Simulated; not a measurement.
# TaBe2 with a Ta vacancy: spectral function in the small cell's zone, part 2 of 2

Aim: the bands of TaBe2 with a Ta vacancy unfolded onto the small cell's zone, to see what the defect does to them. Spin–orbit coupling is left out of the bands throughout.

DFT, PBEsol, plane-wave PAW, default files, scalar-relativistic.

So far. Step 2 (The host crystal): At -2.9 GPa the cell is away from the equilibrium volume of this level: left free, it would shrink.

## Step 4: Unfolding onto the small cell (continued)

Electrostatic potential energy in the ac plane at fractional y = 0.000, through the centre, with atoms of Ta within 0.45 Å of it. With pseudopotentials it is smooth inside the atoms' cores, unlike the true potential.

Ten even steps from '0' (-33 eV) to '9' (16 eV), each cell a mean:
```
004799888988898610
136898888988899741
578998888988899876
889999899998899998
999999999999999999
888899999999998888
888899999999998888
888899999999999888
999999999999999999
988999999999999888
888899999999999888
888899999999998888
988899999999999889
999999999999999999
788998889988899987
357898888988899864
015898888988898730
003799889988898510
```
Columns run along a (6.5 Å; values clipped at the 3rd and 97th percentile), rows up along c (6.5 Å). Atoms in or near the plane, at fractional coordinates: Ta at (0.00, 0.00).

ELF in the ac plane at fractional y = 0.000, through the centre, with atoms of Ta within 0.45 Å of it. It is the smooth field of the valence electrons, not physical close to the nuclei.

Ten even steps from '_' (0.08) to '@' (0.68), each cell a mean:
```
==@@++::##@@@@########%%@@@@==::@@##
@@##--==%%@@%%%%%%%%%%%%@@@@**::++@@
::::--##@@@@%%%%@@@@@@%%@@@@%%++::::
--++##%%%%####%%@@@@%%%%####%%%%**==
%%@@@@%%##++++**######**++**##@@@@@@
@@@@@@%%**==--========--==++##@@@@@@
%%%%%%%%##++::::......::--**%%%%%%%%
####%%@@%%**--..______..==##%%@@%%##
**##@@@@@@**--..______..==##@@@@%%##
####%%@@%%**--..______..==##@@@@%%##
%%##%%%%##++::........::==**%%%%%%##
@@@@%%%%##==--::------::--++##%%%%@@
@@@@@@%%**++==++******++==++##@@@@@@
**##%%%%##**####%%@@%%##**##%%@@%%##
..::++##%%%%%%%%@@@@@@%%%%%%%%##==::
**==::++%%@@%%%%%%@@%%%%@@@@##----++
%%@@==::##@@@@########%%@@@@++::##@@
__%%**..**@@@@%%##**##%%@@%%--::@@==
```
Columns run along a (6.5 Å), rows up along c (6.5 Å). Atoms in or near the plane, at fractional coordinates: Ta at (0.00, 0.00).

The spectra weight each projected shell by its atomic cross section (Dirac–Hartree–Slater) and angular factor, for linear light with the analyser at 0° from the polarisation. Broadening, on top of any smearing of the DOS itself: a Gaussian of 0.1 eV and a Lorentzian of 0.05 eV plus 0 times the binding energy (full widths), Fermi edge at 300 K. The files freeze Ta 4f, so the spectra stop above those lines. Curves are cut 10 eV under the photon energy, above any shell that the free atom's threshold puts out of reach, or at the lower edge of the window: 10.5 eV at 21.2 eV, 10.5 eV at 60 eV, 10.5 eV at 1253.6 eV, 10.5 eV at 1486.7 eV and 10.5 eV at 8047.8 eV. A star in tables and legends marks shells that hold the states left over by the projection (15.1 % of the filled ones), a stand-in for orbitals that the files don't project on. Dipole terms alone, which is rough above 3 keV; no background, satellites or final-state effects.

Share of each shell in the spectrum's area (%), by photon energy:

```tsv
shell	21.2 eV	60 eV	1253.6 eV	1486.7 eV	8047.8 eV
Be 2s	11.9	18.1	2.6	2.1	0.8
Ta 6s	0.0	0.6	4.8	5.0	18.2
Ta 6p*	0.8	0.2	0.8	0.8	2.3
Ta 5d	84.4	80.0	91.8	92.1	78.7
Be 2p*	2.9	1.1	0.0	0.0	0.0
```

Cross sections used, in Mb an electron:

```tsv
shell	21.2 eV	60 eV	1253.6 eV	1486.7 eV	8047.8 eV
Be 2s	0.70	0.15	7.6e-5	4.6e-5	2.2e-7
Ta 6s	0.025	0.013	3.0e-4	2.3e-4	1.1e-5
Ta 6p*	0.22	0.013	1.1e-4	8.8e-5	3.4e-6
Ta 5d	5.2	0.43	0.0017	0.0012	1.6e-5
Be 2p*	0.45	0.026	6.6e-7	3.4e-7	3.2e-10
```

States with weight above 0.08 nearest the zero at Γ of the zone, within the window kept, -8.8 to 3.7 eV (levels that the program groups as degenerate share a row):

```tsv
E (eV)	weight, total
-2.49	0.55
-2.35	1.76
-2.30	1.71
-2.26	0.49
-1.63	1.45
-1.07	1.99
0.86	0.09
1.71	0.33
2.11	0.41
2.99	0.61
```

States with weight above 0.08 nearest the zero at X of the zone, within the window kept, -8.8 to 3.7 eV (levels that the program groups as degenerate share a row):

```tsv
E (eV)	weight, total
-1.93	1.00
-1.63	0.52
-1.07	0.34
-0.18	0.33
-0.17	0.98
0.20	1.00
0.86	0.64
1.71	0.89
1.93	0.33
2.11	0.86
```

The largest force component on a free atom is 0.004 eV/Å, so the atoms are at rest for these settings too. At the Fermi level the DOS is 13.98 states/eV a cell.

## Step 5: Results

| Property | Result |
| --- | --- |
| least gap of the main run, on its meshes and path | under 0.05 eV or none |
| weight of the stored levels near the edges (6 eV each way at most) held by levels of under half a state | 50 %, in 25.5 levels a point |
| strongest listed peak within 13 eV of the zero, at 1486.7 eV | 0.8 eV binding, mostly Ta 5d |
| strongest listed peak within 13 eV of the zero, at 21.2 eV | 0.8 eV binding, mostly Ta 5d |
| Ta 5d centre of the filled part | -1.96 eV (4.7 states an atom) |

In TaBe2 with a Ta vacancy, 23 % of the unfolded weight of the stored levels near the edges (6 eV each way at most) lies in levels of weight 0.8 or more, which follow one band of the small cell, and 50 % in levels under 0.5 (counting the strongest levels, 40 or so a point); close or degenerate levels can share a band's weight without a visible splitting, and the cell has no clear gap on its mesh. At 21.2 eV the valence spectrum has its highest listed peaks within 10.1 eV at 0.8 eV (Ta 5d), 1.2 eV (Ta 5d), 2.2 eV (Ta 5d), 2.8 eV (Ta 5d) and 4.2 eV (Ta 5d). At 1486.7 eV the valence spectrum has its highest listed peaks within 10.1 eV at 0.8 eV (Ta 5d), 2.2 eV (Ta 5d), 2.8 eV (Ta 5d) and 4.2 eV (Ta 5d). The shell named is the one with most of the intensity, cross sections included, not always the one with most states there. In the main run, from 1486.7 eV towards hard X-rays the Ta 6s share grows by 13 points, as its cross section falls more slowly with photon energy than those of the shells it gains on. The structure comes from a computed Materials Project entry, not from a measurement. Spin–orbit coupling is left out, which matters for the heavy atoms here. Point labels of the unfolded spectra are those of the small cell's ideal zone; band tables of other cells use their own zones, and a strained cell shifts the points a little. One cell of 23 atoms and one direction of each star were sampled; over many such cells the split levels would merge into broadened bands.

Wall times in the study that this comes from, which may hold more runs than are used here (PBEsol, k-mesh 6×6×6, cutoff 420 eV), all on 2 threads of Arm Neoverse V2, shared host:

| run | formula | atoms | wall time |
| --- | --- | --- | --- |
| SCF | TaBe2 | 6 | 0.77 s |
| relaxation of atoms | Ta7Be16 | 23 | 52 s |
| SCF, states at listed k-points and DOS | Ta7Be16 | 23 | 82 s |

[Logs are printed without paths, hosts, clocks, repeated set-up lines and the standing remarks that a program may print on its own settings, such as how far it seeks lower states.]

[Hosts, paths, dates, database ids (printed as entryN), source tags and the programs' standing remarks are cut or masked in the printed files.]

[Maps of the electrostatic potential energy from the program leave out the sawtooth potential of an applied field or a dipole correction, so their vacuum need not be flat; work functions include it.]
